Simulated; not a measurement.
# Sc_Mg (0) in a 54-atom cell of MgO (Fm-3m), part 2 of 2

How does the lattice of MgO (Fm-3m) respond to Sc_Mg at charge 0, and which states lie at the filling edge? The model is a cell of 54 host atoms with 1 Mg taken out and 1 Sc put in.

Plane-wave PAW DFT, r2SCAN; relaxation and single points of a defect supercell.

So far: Starting point; Relaxing the atoms, r2SCAN.

### 2. Relaxing the atoms, r2SCAN (continued)

Level of this step: plane-wave PAW DFT, r2SCAN; relaxation of all atoms of a defect supercell; PAW set soft_1.

Relaxation path (22 of 23):

```csv
step,energy less that of the first step (eV),largest force component (eV/Å)
1,0.0000,1.4807
2,-0.7466,0.8086
3,-0.9994,0.8578
4,-1.1469,0.3100
5,-1.1494,0.2330
6,-1.1725,0.0375
7,-1.1729,0.0271
8,-1.1733,0.0232
9,-1.1739,0.0206
10,-1.1744,0.0259
11,-1.1599,0.3846
13,-1.1798,0.0624
14,-0.5761,1.2332
15,-1.1811,0.0530
16,-1.1835,0.0806
17,-1.1847,0.0577
18,-1.1897,0.0544
19,-1.1945,0.0645
20,-1.1917,0.0880
21,-1.1961,0.0472
22,-1.1937,0.0906
23,-1.1971,0.0117
```

Relaxation steps 11, 14, 20, 22 were tried and not accepted.

The atoms that moved most (Å, from the sites as typed, ahead of the random displacement, the mean shift of all atoms taken out):

```
atom      dx      dy      dz  length
 O32   0.028  -0.066   0.028   0.077
 O46  -0.028   0.066  -0.028   0.077
 O44  -0.066   0.028   0.027   0.077
 O34   0.066  -0.028  -0.028   0.077
 O28   0.027   0.028  -0.066   0.077
 O50  -0.027  -0.028   0.065   0.076
Mg47   0.000   0.023  -0.023   0.032
Mg37   0.000  -0.023   0.022   0.032
```

The largest force component ends at 0.0117 eV/Å, within the tolerance of 0.02 eV/Å. The energy fell by 1.20 eV, counted from the randomly displaced start.

Neighbours of Sc51 at the end:

| atom | distance (Å) |
| --- | --- |
| O28 | 2.170 |
| O50 | 2.170 |
| O34 | 2.170 |
| O44 | 2.170 |
| O32 | 2.170 |
| O46 | 2.170 |
| Mg45 | 2.981 |
| Mg49 | 2.982 |
| Mg33 | 2.982 |
| Mg39 | 2.982 |
| Mg53 | 2.982 |
| Mg15 | 2.983 |
| Mg35 | 3.007 |
| Mg13 | 3.007 |
| Mg21 | 3.007 |
| Mg37 | 3.007 |

### 3. Single point on the relaxed structure

The relaxed structure is kept and the sampling changed to a 2×2×2 shifted mesh. This run also reports how far each state near the gap is spread, and the spin density at the nuclei.

The sampling is now a 2×2×2 shifted mesh.

q0_M1.point/input.yaml

```yaml
crystal:
  checkpoint: "../q0_M1.relax.run"
  host: checkpoint
basis:
  ecutwfc: 500
  xc_grid: 2
hamiltonian:
  xc: r2scan
  pseudopotentials: { kind: paw, paw: { folder: soft_1 } }
kpoints:
  mp_grid: { grid: [2, 2, 2], shift: [0.5, 0.5, 0.5] }
magnetization:
  spin_polarized: true
  initial_magnetization: 1
  spin_locking: { lock_magnetization: hard }
scf:
  occupations: { method: fermi_dirac, width: 0.01 }
  max_iter: 60
output:
  forces: true
  eigenvalues: true
  charged_corrections:
    epsilon: 3.24
    static_epsilon: 10.37
    defect_position: [0.666667, 0.666667, 0.333333]
  eigenstates: { localisation: true }
  populations: true
  efg: {}
checkpoint:
  read: "../q0_M1.relax.run"
  write: "../q0_M1.point.run"
  compress: false
  write_wavefunctions: false
  write_every: 100000
```

Started as:

```console
dft run input.yaml --threads 4 --pin off --max-ram 7536MiB --backend cpu --events-out ev --progress --plain --runs-dir out
```

Numbers of over 12 decimals in the logs are rounded to 6 here.

The program printed:

```text
[...]
crystal.checkpoint: the structure is that of <dir>, a `relax` run, at its step 23: its result, under r2scan at a charge of 0 e; 54 atoms read, 1 with a starting moment; crystal.structure_sha256 for this input is
[...]
Crystal: 54 atoms, lattice volume = 502.776 Å³
Basis set: ecut = 500 eV, 12675 PW (Γ), exchange–correlation on 144×144×144 points (8 copies of the dense FFT grid, shifted against one another)
Bands: 271, of which v1, the nominal top of the filled ones, is band 217 counted from 1 (216 counted from 0)
Symmetry: 1 space group operations
[...]
k-points: 4 of 8 (time reversal used)
[...]
Stability of the state it starts from, as read at its close in the collinear treatment: not read, because the mixer in use, unlike msr1, does not test its closes by its own steps (another_mixer); its run was given moments
Starting moments: Σ|m| = 1 μB on 1 of 54 sites; this step starts from the density that it was given
[...]
SCF iter  10: F=-67667.416790 eV  HF=-67667.416790 eV  |F-HF|=1.83e-9  |Δ(HF+E_count)|=   6.05e-9  Δρ=1.30e-6 (↑1.30e-6 ↓1.21e-6)  dr2=1.77e-8  dr2_τ=3.96e-10  dr2_m=1.90e-10  M=1.000 μB ∫|m|=1.049 μB  ethr=1.02e-11  ⟨swp⟩=3.1  Hψ=4863  notcnv=0
SCF 1 converged in 10 iterations: F = -67667.416790 eV  dr2 = 1.77e-8
[...]
this state was not tested for a lower state beside it, because the mixer in use, unlike msr1, does not test its closes by its own steps (another_mixer; see scf.mixing.algorithm and scf.lower_state_search)
SCF converged after 10 iterations
Magnetization: 1.0000 μB (217.0000 up, 216.0000 down)
Absolute magnetization: 1.0479 μB (∫|ρ↑−ρ↓|, with the PAW one-centre terms)
[...]
Per-site moments (μB) at R_I (Å): [(0.00026875, 0.844706), (0.00125524, 0.858592), (0.000322895, 0.866143), [... 51 left out ...]
Free energy (F): -67667.416790 eV
[...]
Internal energy: -67667.416784 eV  (E = F + TS)
E sigma→0 (E₀):  -67667.416787 eV
Entropy (-TS):   -0.000007 eV (-0.000 meV/atom)
Fermi energy:    13.993435 (↑ 14.004967, ↓ 10.952225) eV
[...]
--- Forces (eV/Å), atoms counted from 1 ---
  atom   1  Mg     0.00143105     0.01030541    -0.02955571
  atom   2  O      0.00401135    -0.00160545     0.00778287
  [... 25 atoms left out ...]
  atom  28  O     -0.02462727    -0.03303357    -0.12828337
  [... 3 atoms left out ...]
  atom  32  O     -0.02990505    -0.12470330    -0.03012111
  atom  33  Mg    -0.00313606     0.02953356     0.02609243
  atom  34  O      0.12986841     0.03218819     0.02516010
  [... 9 atoms left out ...]
  atom  44  O     -0.12791697    -0.03189652    -0.02536934
  atom  45  Mg     0.03060558    -0.00230088     0.03140071
  atom  46  O      0.02936524     0.12736771     0.03101951
  [... 2 atoms left out ...]
  atom  49  Mg     0.02665044     0.03071569    -0.00240502
  atom  50  O      0.02414523     0.03243489     0.13024036
  atom  51  Sc     0.00168935     0.00339418     0.00231743
  [... 3 atoms left out ...]
  max |Σ_I F_I| component: 1.05e-2 eV/Å
--- PAW observables at the nuclei: V_zz in 10²¹ V/m², potentials from the cell's mean, atoms counted from 1 ---
  [... 54 lines on atoms farther from the defect left out ...]
  atom  28  O  V_zz =    -1.085326   η = 0.9929   by run symmetry: allowed
            electrostatic potential = -624.499111 V   contact ρ = 2153.574640 e/Å³   contact ρ_s (e/Å³): all electrons +0.096979, valence +0.112360
  [... 6 lines on atoms farther from the defect left out ...]
  atom  32  O  V_zz =    +1.084361   η = 0.9917   by run symmetry: allowed
[...]
atom  33  Mg V_zz =    -0.226839   η = 0.7856   by run symmetry: allowed
[...]
atom  34  O  V_zz =    -1.083703   η = 0.9727   by run symmetry: allowed
[...]
atom  44  O  V_zz =    -1.083364   η = 0.9963   by run symmetry: allowed
[...]
atom  45  Mg V_zz =    -0.229720   η = 0.7687   by run symmetry: allowed
[...]
atom  46  O  V_zz =    -1.079169   η = 0.9854   by run symmetry: allowed
[...]
atom  49  Mg V_zz =    -0.230663   η = 0.7702   by run symmetry: allowed
[...]
atom  50  O  V_zz =    -1.085415   η = 0.9705   by run symmetry: allowed
[...]
atom  51  Sc V_zz =    -4.713949   η = 0.0088   by run symmetry: allowed
[...]
--- Band table (eV; the first three rows and the last of 8) ---
[...]
[... further k-points left out ...]
--- Löwdin populations: 54 sites ---
  site symbol       q [e]    m [muB]
     0     Mg      8.4359     0.0008
     1      O      7.4268     0.0012
  [... 25 atoms left out ...]
    27      O      7.2964     0.0083
  [... 3 atoms left out ...]
    31      O      7.2967     0.0084
    32     Mg      8.4285     0.0006
    33      O      7.2965     0.0084
  [... 9 atoms left out ...]
    43      O      7.2965     0.0084
    44     Mg      8.4284     0.0006
    45      O      7.2967     0.0084
  [... 2 atoms left out ...]
    48     Mg      8.4284     0.0006
    49      O      7.2964     0.0083
    50     Sc     10.3902     0.8533
  [... 3 atoms left out ...]
  spilling = 0.008421 (of n_electrons = 433.000000)
```

The job ended after 2.8 min (4 threads of Arm Neoverse V1, shared host; peak memory 3.9 GiB; 11 min of CPU time).

Reading the cycles: dr2 is the Hartree energy of the density residual (eV), the measure of convergence; HF is the Harris–Foulkes estimate of the energy, which meets the free energy F at convergence.

Under r2SCAN at a 2×2×2 shifted mesh the largest force component on this structure is 0.13 eV/Å, so it isn't at rest in these settings.

States next to the filling edge at the first k-point, on the run's own zero (eigenstates.tsv). The participation number counts the atoms that a state is spread over, of 54; bands count from 0.

```
spin  band  energy (eV)  occupation  participation  largest share on  share
down   210        7.331        1.00           25.1               O10   0.05
down   211        7.429        1.00           31.6               O10   0.04
down   212        7.509        1.00           30.4               O10   0.04
down   213        7.509        1.00           30.4               O36   0.04
down   214        7.825        1.00           30.2               O42   0.04
down   215        7.825        1.00           30.1                O4   0.04
down   216       14.072        0.00           53.6               O26   0.02
down   217       15.020        0.00            2.3              Sc51   0.66
down   218       15.021        0.00            2.3              Sc51   0.66
down   219       15.767        0.00            3.6              Sc51   0.52
down   220       16.035        0.00           43.4              Sc51   0.08
  up   211        7.417        1.00           31.6               O10   0.04
  up   212        7.504        1.00           30.3               O14   0.04
  up   213        7.504        1.00           30.3               O48   0.04
  up   214        7.821        1.00           30.2               O42   0.04
  up   215        7.821        1.00           30.2                O4   0.04
  up   216       13.815        1.00            3.2              Sc51   0.55
  up   217       14.095        0.00           28.4              Sc51   0.15
  up   218       14.674        0.00            2.1              Sc51   0.68
  up   219       14.674        0.00            2.1              Sc51   0.68
  up   220       15.980        0.00           53.1                O8   0.02
  up   221       16.631        0.00           49.9                O6   0.05
```

Under r2SCAN at the first k-point of a 2×2×2 shifted mesh, the highest filled state is spin up, spread over 3 of 54 atoms, and the lowest empty one, 0.26 eV above it, is spin down, spread over 54 of 54 atoms.

Löwdin populations of the atoms near the centre, and their excess over far atoms of the same element, which can also hold differences between inequivalent host sites (the log counts sites from 0):

```csv
atom,distance from the centre (Å),electrons,excess
Sc51,0.00,10.390,-
O28,2.17,7.296,-0.130
O44,2.17,7.296,-0.129
O32,2.17,7.297,-0.129
O46,2.17,7.297,-0.129
O34,2.17,7.296,-0.129
O50,2.17,7.296,-0.130
Mg45,2.98,8.428,-0.008
```

The largest moments in the atoms' spheres: Sc51 0.50, O46 0.01, O32 0.01, O34 0.01, O44 0.01, O50 0.01 μB.

Contact couplings A = (2/3) μ0 ge μB gN μN ρs / (2S h), for each element's most abundant magnetic isotope:

```
atom  isotope  distance from the centre (Å)  contact spin density (e/Å³)  A (MHz)
Sc51     45Sc                          0.00                       -0.385    -62.1
 O46      17O                          2.17                       0.0976     -8.8
 O32      17O                          2.17                       0.0975     -8.8
 O34      17O                          2.17                       0.0973     -8.7
 O44      17O                          2.17                       0.0972     -8.7
 O50      17O                          2.17                       0.0971     -8.7
 O28      17O                          2.17                       0.0970     -8.7
 O26      17O                          3.63                       0.0902     -8.1
 O52      17O                          3.64                       0.0898     -8.1
  O4      17O                          4.71                       0.0827     -7.4
```

From the caveats of place-levels on the r2SCAN run of this state at a 2×2×2 shifted mesh, each cut to its opening words:

- charge 0 (1 μB): its alignment with the host at atomic sites is doubtful: the cell is too small to show whether the defect's potential has decayed: take a larger one
- charge 0 (1 μB): flagged: stability check not made

### 4. Outcome

* charge: 0
* total moment: 1.00 μB, locked in the input
* energy gained in the first finished relaxation of this state as set up: 1.20 eV, from the randomly displaced start
* largest displacement from the ideal sites: 0.08 Å
* neighbours of Sc51: O 2.17, O 2.17, O 2.17, O 2.17, O 2.17, O 2.17 Å
* move of Sc51 off its site: 0.00 Å
* highest filled state at the first k-point: spin up, spread over 3 of 54 atoms
* lowest empty state at the first k-point: 0.26 eV above it, spin down, spread over 54 of 54 atoms

**Reading.** At charge 0 the cell relaxes by 1.20 eV from its start (a figure that depends in part on that start) in its first finished relaxation; after the last one (r2SCAN) atoms stand up to 0.08 Å from the ideal sites; at the first k-point the highest filled state is spread over 3 of 54 atoms and the lowest empty one lies 0.26 eV above it. place-levels (r2SCAN) holds charge 0 at 1 μB, and puts (+1/0) at 5.58 eV and (0/−1) at 5.68 eV (with band filling) above the valence top, with a gap of 5.68 eV. The energy fell by 1.197 eV from the randomly displaced start; against the sites as typed, O32 ends farthest off, by 0.08 Å, once the mean shift is taken out. Keep in mind: the images are only 8.9 Å apart; r2SCAN makes the gap too small and tends to spread out bound carriers; force components of up to 0.13 eV/Å remain in a run at the final settings.

[Logs are printed without paths, hosts, clocks, repeated set-up lines and the standing remarks that a program may print on its own settings, such as how far it seeks lower states.]

[Hosts, paths, dates, database ids (printed as entryN), source tags and the programs' standing remarks are cut or masked in the printed files.]

[A defect's name tells the site on which it was built; relaxed atoms can leave that site.]

[For some hosts the program warned that the k-mesh of the response run may be too coarse for force constants and the static dielectric constant; such warnings are not shown here.]
